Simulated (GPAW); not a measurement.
# A GW chain in GPAW: NaHO (R3m)

How does a plane-wave GW calculation on NaHO (R3m) run from the first input to the gap?

Main program and level: GPAW 26.7.0; LDA and many-body steps on it, plane waves.

### Step 1. Starting point

It takes space group R3m (No. 160, trigonal). Conventional cell: a = 3.811 Å, b = 3.811 Å, c = 7.622 Å, α = 90.00°, β = 90.00°, γ = 120.00°. Na has 3 H at 2.26 Å and 6 O at 2.44 to 2.65 Å nearest. H has 1 O at 0.97 Å and 3 Na at 2.26 Å nearest. Nearest to O lie 1 H at 0.97 Å and 6 Na at 2.44 to 2.65 Å. Farther neighbours and most contacts between anions are not listed.

The cell and positions are those that the Materials Project relaxed with its own functionals (PBE, PBE+U or r2SCAN), kept fixed.

### Step 2. Ground state

This step: GPAW 26.7.0; DFT, LDA, plane waves, PAW.

The ground-state density comes first.

File run.py:

```python
import json
import numpy as np
from gpaw.mpi import world
from ase import Atoms
from gpaw import GPAW, PW, FermiDirac

atoms = Atoms(['Na', 'H', 'O'],
    cell=[[1.9056533842, 1.1002294943, 2.5405123348],
      [-1.9056533842, 1.1002294943, 2.5405123348],
      [0.0000000000, -2.2004589887, 2.5405123348]],
    scaled_positions=[[0.0140300000, 0.0140300000, 0.0140300000],
      [0.6133060000, 0.6133060000, 0.6133060000],
      [0.4858690000, 0.4858690000, 0.4858690000]],
    pbc=(True, True, True))
calc = GPAW(mode=PW(600),
    xc='LDA',
    kpts={'size': (8, 8, 8), 'gamma': True},
    occupations=FermiDirac(0.001),
    nbands=-7,
    convergence={'density': 1e-6, 'bands': -3},
    maxiter=100,
    txt='gs.txt')
atoms.calc = calc
res = {'energy': atoms.get_potential_energy()}
kpts = calc.get_ibz_k_points()
res['kpts'] = kpts
res['eigenvalues'] = [calc.get_eigenvalues(kpt=k) for k in range(len(kpts))]
res['n_electrons'] = calc.get_number_of_electrons()
calc.write('gs.gpw')

if world.rank == 0:
    with open('result.json', 'w') as f:
        json.dump(res, f, default=lambda x: x.tolist())
```

On the command line:

```bash
$ mpirun -n 4 gpaw python run.py
```

What it wrote:

```text
__  _  _
 | _ |_)|_||  |
 |__||  | ||/\| - 26.7.0

Input parameters:
  mode=PW(ecut=600.0),
  convergence={'density': 1e-06, 'bands': -3},
  kpts=MonkhorstPack(size=(8, 8, 8), gamma=True),
  maxiter=100,
  nbands=-7,
  occupations=Occupations(name='fermi-dirac', width=0.001, fixmagmom=False),
  xc=XC(name='LDA')
  [... matrices ...]
Diagonalizing LCAO Hamiltonian
Converting LCAO to pw mode

       H
       O

       Na

Atoms  # Å, Bohr magnetons
|   | symbol |        x |         y |        z |    initial magnetic moments |
| 0 |     Na | 0.000000 | -0.000000 | 0.106930 | ( 0.0000,  0.0000,  0.0000) |
| 1 |      H | 0.000000 | -0.000000 | 4.674334 | ( 0.0000,  0.0000,  0.0000) |
| 2 |      O | 0.000000 | -0.000000 | 3.703069 | ( 0.0000,  0.0000,  0.0000) |

Unit cell  # Å
| periodic |         x |         y |        z |  lengths |    angles |
|      yes |  1.905653 |  1.100229 | 2.540512 | 3.360985 | 69.081533 |
|      yes | -1.905653 |  1.100229 | 2.540512 | 3.360985 | 69.081533 |
|      yes |  0.000000 | -2.200459 | 2.540512 | 3.360985 | 69.081533 |

Number of symmetries: 6
Symmetry operations  # r_c * U_cc + t_c -> r_c
|   | kind |            matrix            |
| 0 |  E   |  1, 0, 0,  0, 1, 0,  0, 0, 1 |
| 1 |  σ   |  1, 0, 0,  0, 0, 1,  0, 1, 0 |
| 2 |  σ   |  0, 1, 0,  1, 0, 0,  0, 0, 1 |
| 3 |  C3  |  0, 1, 0,  0, 0, 1,  1, 0, 0 |
| 4 |  C3  |  0, 0, 1,  1, 0, 0,  0, 1, 0 |
| 5 |  σ   |  0, 0, 1,  0, 1, 0,  1, 0, 0 |

BZ-sampling:
  Number of BZ points: 512
  Number of IBZ points: 65

  Monkhorst-Pack size: [8, 8, 8]
  Monkhorst-Pack shift: [0.0625, 0.0625, 0.0625]

K-points  # in reciprocal-cell coordinates
|     |                                coordinates |     weight |
|   0 | (  0.00000000,   0.00000000,   0.00000000) | 0.00195312 |
|   1 | (  0.12500000,   0.00000000,  -0.12500000) | 0.01171875 |
|   2 | (  0.12500000,   0.00000000,   0.00000000) | 0.01171875 |
|   3 | (  0.12500000,   0.12500000,  -0.12500000) | 0.01171875 |
|   4 | (  0.12500000,   0.12500000,   0.00000000) | 0.01171875 |
|   5 | (  0.12500000,   0.12500000,   0.12500000) | 0.00390625 |
|   6 | (  0.25000000,  -0.12500000,  -0.12500000) | 0.01171875 |
|   7 | (  0.25000000,   0.00000000,  -0.25000000) | 0.01171875 |
|   8 | (  0.25000000,   0.00000000,  -0.12500000) | 0.02343750 |
|   9 | (  0.25000000,   0.00000000,   0.00000000) | 0.01171875 |
| ... |                                            |            |
|  64 | (  0.50000000,   0.50000000,   0.50000000) | 0.00195312 |

Plane wave coefficients: 1084
Cutoff: 600.0 eV

Spin-components: 1 (collinear spins)
Bands:           14
Projectors:      13
Spin-degeneracy: 2
Datatype:        complex128

  Storage: CPU
  Wave functions: 15_622_880 bytes (3_905_720 per core)
  Projectors: 27_898_000 bytes (6_974_500 per core)
  [... matrices ...]
Parallelization:
  kpt:    4
  domain: 1
  band:   1

Density:
  Valence electrons: 14.0
  Components: 1
  Grid points: [20 20 20]
  Charge: 0.0  # |e|

Potential:
  Grid points: [20 20 20]

species:
  Na:
    name:    Sodium
    Z:       11.0
    valence: 7
    core:    4
    charge:  0.0  # [|e|]
    compensation charges:
      type: gauss
      rc: 0.37  # [Å]
      lmax: 2
    cutoffs:
      filter: 2.17  # [Å]
      core: 2.59  # [Å]
    projectors
    | kind |    occ | energy [eV] | rcut [Å] |
    |   3s |  1.000 |      -2.819 |    1.201 |
    |   2p |  6.000 |     -28.826 |    1.217 |
    |   3p |  0.000 |      -0.774 |    1.217 |
    |    s |        |      24.392 |    1.201 |
    |    d |        |       0.000 |    1.238 |

    Using partial waves for Na as LCAO basis

  H:
    name:    Hydrogen
    Z:       1.0
    valence: 1
    core:    0
    charge:  0.0  # [|e|]
    compensation charges:
      type: gauss
      rc: 0.15  # [Å]
      lmax: 2
    cutoffs:
      filter: 0.85  # [Å]
      core: 0.53  # [Å]
    projectors
    | kind |    occ | energy [eV] | rcut [Å] |
    |   1s |  1.000 |      -6.353 |    0.476 |
    |    s |        |      20.858 |    0.476 |
    |    p |        |       0.000 |    0.476 |

    Using partial waves for H as LCAO basis

  O:
    name:    Oxygen
    Z:       8.0
    valence: 6
    core:    2
    charge:  0.0  # [|e|]
    compensation charges:
      type: gauss
      rc: 0.21  # [Å]
      lmax: 2
    cutoffs:
      filter: 1.17  # [Å]
      core: 0.83  # [Å]
    projectors
    | kind |    occ | energy [eV] | rcut [Å] |
    |   2s |  2.000 |     -23.752 |    0.688 |
    |   2p |  4.000 |      -9.195 |    0.598 |
    |    s |        |       3.459 |    0.688 |
    |    p |        |      18.016 |    0.598 |
    |    d |        |       0.000 |    0.619 |

    Using partial waves for O as LCAO basis

Reference energy: -6438.745571  # eV

eigensolver:
  PPCG
  Converge bands: -3
  niter=2

density mixing:
  MSR1-Mixer
  Pratt-step length: 0.05
  Maximum mixing coefficient: 0.75
  Old densities: 10
  SVD Regularization: 0.005
  Good broyden scale: 1.0
  Trust region scale: 1.0
  Backstep threshold: 4.0
  History deletion threshold: 6.0
  Fourier metric: weight=20.0, sigma=0.015

occupation numbers:
  Fermi-Dirac:
    width: 0.0010  # eV

poisson solver:
  ecut: 4800.0  # eV

xc functional:
  name: None

Initialization done in: 0.866 s

convergence criteria:
- Maximum integral of absolute [dens]ity change: 1e-06 electrons / valence electron
- Maximum [total energy] change in last 3 cyles: 0.0005 eV / valence electron
- Maximum integral of absolute [eigenst]ate change: 4e-08 eV^2 / valence electron
maximum number of iterations: 100

SCF iterations
|iter     |     time |      energy | eigst |  dens |
|iter:   1|  |  -16.081869 | +1.62 |       |
|iter:   2|  |  -15.711660 | -0.15 | -0.92 |
|iter:   3|  |  -14.713700 | -1.10 | -0.98 |
|iter:   4|  |  -14.692812 | -2.91 | -1.50 |
|iter:   5|  |  -14.686761 | -3.29 | -1.78 |
|iter:   6|  |  -14.686711c| -5.07 | -2.77 |
|iter:   7|  |  -14.686717c| -6.13 | -3.18 |
|iter:   8|  |  -14.686716c| -7.69c| -4.11 |
|iter:   9|  |  -14.686716c| -8.48c| -5.11 |
|iter:  10|  |  -14.686716c| -9.26c| -5.60 |
|iter:  11|  |  -14.686716c|-10.20c| -6.37c|

Converged in 11 steps
SCF loop duration: 2.520 s (0.229 s/step)
Energy contributions relative to reference atoms: (reference = -6438.745571)
  [... matrices ...]
Energy contributions:
  Kinetic:          12.936888
  Coulomb:         -13.345144
  Zero:              0.115243
  External:          0.000000
  Xc:              -14.393704
  Entropy:          -0.000000
  Spinorbit:         0.000000
  ----------------------------
  Free energy:     -14.686716
  Extrapolated:    -14.686716

dipole moment: (0.000000, 0.000000, -6.520071)  # |e|*Ang

Fermi level: -0.680
Eigenvalues  # (at kpt = [0.000, 0.000, 0.000])
| band index |      eig [eV] | occ [0-2] |
|          0 |       -21.770 |     2.000 |
|          1 |       -21.770 |     2.000 |
|          2 |       -21.750 |     2.000 |
|          3 |       -17.606 |     2.000 |
|          4 |        -4.009 |     2.000 |
|          5 |        -0.747 |     2.000 |
|          6 |        -0.747 |     2.000 |
|          7 |         2.334 |     0.000 |
|          8 |        12.067 |     0.000 |
|          9 |        12.067 |     0.000 |
|         10 |        12.446 |     0.000 |
|         11 |        16.162 |     0.000 |
|         12 |        17.265 |     0.000 |
|         13 |        17.265 |     0.000 |

Gap: 3.081 eV
Transition (v -> c):
  (s=0, k=0, n=6, [0.00, 0.00, 0.00]) -> (s=0, k=0, n=7, [0.00, 0.00, 0.00])
No difference between direct/indirect transitions
# Writing to gs.gpw (mode='')
  [... matrices ...]
```

Run time: 4.9 s. Hardware: 4 MPI ranks of Arm Neoverse V2, shared host; peak memory 0.62 GiB; 19 s of CPU time.

This step gave:

```
total energy               : -14.69 eV
gap                        : 3.081 eV
k of the valence top       : 0, 0, 0
k of the conduction bottom : 0, 0, 0
least direct gap           : 3.081 eV
```

The gap is direct, at Γ.

### Step 3. Bands along the symmetry lines

The cheap functional maps the bands first; the places of the edges decide which points the dearer methods must see.

File run.py:

```python
import json
import numpy as np
from gpaw.mpi import world
from gpaw import GPAW

path = [[0.000000, 0.000000, 0.000000],
    [0.062500, 0.062500, 0.062500],
    [0.125000, 0.125000, 0.125000],
    [0.187500, 0.187500, 0.187500],
    [0.250000, 0.250000, 0.250000],
    [0.312500, 0.312500, 0.312500],
    [0.375000, 0.375000, 0.375000],
    [0.437500, 0.437500, 0.437500],
    [0.500000, 0.500000, 0.500000],
    [0.526037, 0.473963, 0.500000],
    [0.552075, 0.447925, 0.500000],
    [0.578112, 0.421888, 0.500000],
    [0.604149, 0.395851, 0.500000],
    [0.630186, 0.369814, 0.500000],
    [0.656224, 0.343776, 0.500000],
    [0.682261, 0.317739, 0.500000],
    [0.708298, 0.291702, 0.500000],
    [0.500000, -0.291702, 0.291702],
    [0.500000, -0.255239, 0.255239],
    [0.500000, -0.218776, 0.218776],
    [0.500000, -0.182314, 0.182314],
    [0.500000, -0.145851, 0.145851],
    [0.500000, -0.109388, 0.109388],
    [0.500000, -0.072925, 0.072925],
    [0.500000, -0.036463, 0.036463],
    [0.500000, 0.000000, 0.000000],
    [0.437500, 0.000000, 0.000000],
    [0.375000, 0.000000, 0.000000],
    [0.312500, 0.000000, 0.000000],
    [0.250000, 0.000000, 0.000000],
    [0.187500, 0.000000, 0.000000],
    [0.125000, 0.000000, 0.000000],
    [0.062500, 0.000000, 0.000000],
    [0.000000, 0.000000, 0.000000],
    [0.049481, -0.049481, 0.000000],
    [0.098963, -0.098963, 0.000000],
    [0.148444, -0.148444, 0.000000],
    [0.197925, -0.197925, 0.000000],
    [0.247407, -0.247407, 0.000000],
    [0.296888, -0.296888, 0.000000],
    [0.346370, -0.346370, 0.000000],
    [0.395851, -0.395851, -0.000000],
    [0.604149, 0.000000, 0.395851],
    [0.591130, 0.000000, 0.408870],
    [0.578112, 0.000000, 0.421888],
    [0.565093, 0.000000, 0.434907],
    [0.552075, 0.000000, 0.447925],
    [0.539056, 0.000000, 0.460944],
    [0.526037, 0.000000, 0.473963],
    [0.513019, 0.000000, 0.486981],
    [0.500000, 0.000000, 0.500000],
    [0.437500, 0.000000, 0.437500],
    [0.375000, 0.000000, 0.375000],
    [0.312500, 0.000000, 0.312500],
    [0.250000, 0.000000, 0.250000],
    [0.187500, 0.000000, 0.187500],
    [0.125000, 0.000000, 0.125000],
    [0.062500, 0.000000, 0.062500],
    [0.000000, 0.000000, 0.000000]]
calc = GPAW('gs.gpw').fixed_density(kpts=path,
    symmetry='off',
    nbands=17,
    convergence={'bands': 13},
    txt='bands.txt')
res = {}
kpts = calc.get_ibz_k_points()
res['kpts'] = kpts
res['eigenvalues'] = [calc.get_eigenvalues(kpt=k) for k in range(len(kpts))]
res['n_electrons'] = calc.get_number_of_electrons()

if world.rank == 0:
    with open('result.json', 'w') as f:
        json.dump(res, f, default=lambda x: x.tolist())
```

On the command line:

```bash
$ mpirun -n 4 gpaw python run.py
```

What it wrote:

```text
Diagonalizing LCAO Hamiltonian
Converting LCAO to pw mode
convergence criteria:
- Maximum integral of absolute [eigenst]ate change: 4e-08 eV^2 / valence electron
maximum number of iterations: 100

SCF iterations
|iter     |     time |      energy | eigst |  dens |
|iter:   1|  |             | +2.38 |       |
|iter:   2|  |             | +0.44 |       |
|iter:   3|  |             | -1.89 |       |
|iter:   4|  |             | -3.85 |       |
|iter:   5|  |             | -5.80 |       |
|iter:   6|  |             | -7.30 |       |
|iter:   7|  |             | -8.27c|       |
SCF steps: 7
  __  _  _
 | _ |_)|_||  |
 |__||  | ||/\| - 26.7.0

Input parameters:
  mode=PW(ecut=600.0),
  convergence={'bands': 13},
  gpts=array([20, 20, 20]),
  kpts=KPoints(kpts=array([[ 0.      ,  0.      ,  0.      ],
         [ 0.0625  ,  0.0625  ,  0.0625  ],
         [ 0.125   ,  0.125   ,  0.125   ],
         [ 0.1875  ,  0.1875  ,  0.1875  ],
[...]
[ 0.526037,  0.473963,  0.5     ],
         [ 0.552075,  0.447925,  0.5     ],
         [ 0.578112,  0.421888,  0.5     ],
[...]
[ 0.5     , -0.291702,  0.291702],
         [ 0.5     , -0.255239,  0.255239],
         [ 0.5     , -0.218776,  0.218776],
[...]
[ 0.5     , -0.072925,  0.072925],
         [ 0.5     , -0.036463,  0.036463],
[...]
[ 0.296888, -0.296888,  0.      ],
[...]
[ 0.395851, -0.395851, -0.      ],
         [ 0.604149,  0.      ,  0.395851],
[...]
[ 0.578112,  0.      ,  0.421888],
         [ 0.565093,  0.      ,  0.434907],
         [ 0.552075,  0.      ,  0.447925],
         [ 0.539056,  0.      ,  0.460944],
         [ 0.526037,  0.      ,  0.473963],
         [ 0.513019,  0.      ,  0.486981],
[...]
[ 0.125   ,  0.      ,  0.125   ],
         [ 0.0625  ,  0.      ,  0.0625  ],
         [ 0.      ,  0.      ,  0.      ]])),
  maxiter=100,
  nbands=17,
  occupations=Occupations(name='fermi-dirac', width=0.001, fixmagmom=False),
  parallel={},
  symmetry=Symmetry(point_group=False, time_reversal=False),
  xc=XC(name='LDA')
  [... matrices ...]
timing:  # [seconds]
  Total: 0.028  # ━━━━━━━━━━━━━━━━━━━━━━━━━━━━━━━━━━━━━━━━━━━━━━━━━━━━━━━━━━━
```

It took 4 s on 4 MPI ranks; peak memory 0.59 GiB; 16 s of CPU time.

This step gave:

- gap: 3.081 eV
- k of the valence top: 0, 0, 0
- k of the conduction bottom: 0, 0, 0
- least direct gap: 3.081 eV

The gap is 3.081 eV, as in the run before at this level.

The electronic bands at the labelled points (eV, zero at the top of the highest filled band; v1 is the highest filled band, c1 the lowest empty one):

```tsv
point	v4	v3	v2	v1	c1	c2	c3	c4
Γ	-16.86	-3.26	0.00	0.00	3.08	12.81	12.81	13.19
halfway	-16.59	-4.30	-0.28	-0.28	5.33	10.03	13.47	13.47
T	-16.32	-5.07	-0.54	-0.54	7.00	9.65	12.95	12.95
halfway	-16.35	-4.92	-0.71	-0.58	7.50	9.68	11.59	13.03
H2	-16.41	-4.54	-0.91	-0.78	8.14	9.96	10.31	12.34
jump to H0	-16.41	-4.54	-0.91	-0.78	8.14	9.96	10.31	12.34
halfway	-16.49	-4.12	-1.18	-0.59	7.21	9.17	11.59	13.69
L	-16.51	-4.06	-1.34	-0.11	6.19	8.94	13.60	14.64
halfway	-16.69	-3.63	-0.89	-0.05	4.70	10.32	13.37	14.33
Γ	-16.86	-3.26	0.00	0.00	3.08	12.81	12.81	13.19
halfway	-16.62	-3.65	-1.22	-0.24	5.46	10.28	12.17	14.75
S0	-16.47	-4.32	-1.04	-0.61	7.76	9.44	10.00	13.68
jump to S2	-16.47	-4.32	-1.04	-0.61	7.76	9.44	10.00	13.68
halfway	-16.47	-4.41	-0.85	-0.66	7.89	8.97	10.02	13.62
F	-16.48	-4.44	-0.77	-0.67	7.91	8.79	10.02	13.67
halfway	-16.63	-3.94	-0.57	-0.41	5.42	9.86	13.28	13.28
Γ	-16.86	-3.26	0.00	0.00	3.08	12.81	12.81	13.19
```

The electronic bands as a text plot (rows in eV, shown from -8.0 to 9.1 only; labels by their first letter):

```
    8.7 |                    +++++                   +++++
    8.0 |             +++++                        ++++++
    7.3 |          +++     ++                     +      +
    6.6 |       +++          +++               +++        +
    5.9 |      +                +++
    5.2 |    ++                    +          +            +
    4.5 |   +                       +++      +              ++
    3.7 |  +                           +   ++                 +
    3.0 |++                             +++                    ++
    2.3 |
    1.6 |
    0.9 |
    0.2 |***                   ***************                ***
   -0.5 |   *******************      ***   ** *****************
   -1.2 |               *************        ********
   -2.0 |
   -2.7 |
   -3.4 |***                        ***********             *****
   -4.1 |   ***          ***********           *************
   -4.8 |      **********
   -5.5 |
   -6.2 |
   -6.9 |
   -7.6 |
         Γ         T   H|H      L        Γ        S|S F         Γ
```

### Step 4. Empty states on the mesh, 4×4×4 mesh, 82 bands

The sums over transitions need many empty states on a uniform mesh; this step solves for them.

File run.py:

```python
import json
import numpy as np
from gpaw.mpi import world
from gpaw import GPAW

calc = GPAW('gs.gpw').fixed_density(kpts={'size': (4, 4, 4), 'gamma': True},
    parallel={'domain': 1, 'band': 1},
    txt='nscf.txt')
calc.diagonalize_full_hamiltonian(nbands=82)
calc.write('full.gpw', mode='all')
res = {}
kpts = calc.get_ibz_k_points()
res['kpts'] = kpts
res['eigenvalues'] = [calc.get_eigenvalues(kpt=k) for k in range(len(kpts))]
res['n_electrons'] = calc.get_number_of_electrons()

if world.rank == 0:
    with open('result.json', 'w') as f:
        json.dump(res, f, default=lambda x: x.tolist())
```

On the command line:

```bash
$ mpirun -n 4 gpaw python run.py
```

What it wrote:

```text
Diagonalizing LCAO Hamiltonian
Converting LCAO to pw mode
convergence criteria:
- Maximum integral of absolute [eigenst]ate change: 4e-08 eV^2 / valence electron
maximum number of iterations: 100

SCF iterations
|iter     |     time |      energy | eigst |  dens |
|iter:   1|  |             | +1.66 |       |
|iter:   2|  |             | +0.15 |       |
|iter:   3|  |             | -2.36 |       |
|iter:   4|  |             | -4.29 |       |
|iter:   5|  |             | -6.14 |       |
|iter:   6|  |             | -7.53c|       |
SCF steps: 6
  __  _  _
 | _ |_)|_||  |
 |__||  | ||/\| - 26.7.0

Input parameters:
  mode=PW(ecut=600.0),
  convergence={'density': 1e-06, 'bands': -3},
  gpts=array([20, 20, 20]),
  kpts=MonkhorstPack(size=(4, 4, 4), gamma=True),
  maxiter=100,
  nbands=14,
  occupations=Occupations(name='fermi-dirac', width=0.001, fixmagmom=False),
  parallel={'domain': 1, 'band': 1},
  xc=XC(name='LDA')
Matrix size: 1073x1073
# Writing to full.gpw (mode='all')
  [... matrices ...]

timing:  # [seconds]
  Total: 4.152  # ━━━━━━━━━━━━━━━━━━━━━━━━━━━━━━━━━━━━━━━━━━━━━━━━━━━━━━━━━━━
```

It took 6.7 s on 4 MPI ranks; peak memory 1 GiB.

Numbers from this step:

* gap: 3.081 eV
* k of the valence top: 0, 0, 0
* k of the conduction bottom: 0, 0, 0
* least direct gap: 3.081 eV
* k points computed: 13
* lowest point of the top converged band, above the valence top: 92.3587 eV

On this mesh the gap is 3.081 eV.

(Part 1 of 2 ends here.)

[Paths, hosts, dates, memory and timing lines, banners, echoed tables and standing remarks are left out of the program output.]

[Logs are printed without paths, hosts, clocks, repeated set-up lines and the standing remarks that a program may print on its own settings, such as how far it seeks lower states.]

[Runs of the session that timed out or met a known fault of the program may be left out.]

[Hosts, paths, dates, database ids (printed as entryN), source tags and the programs' standing remarks are cut or masked in the printed files.]
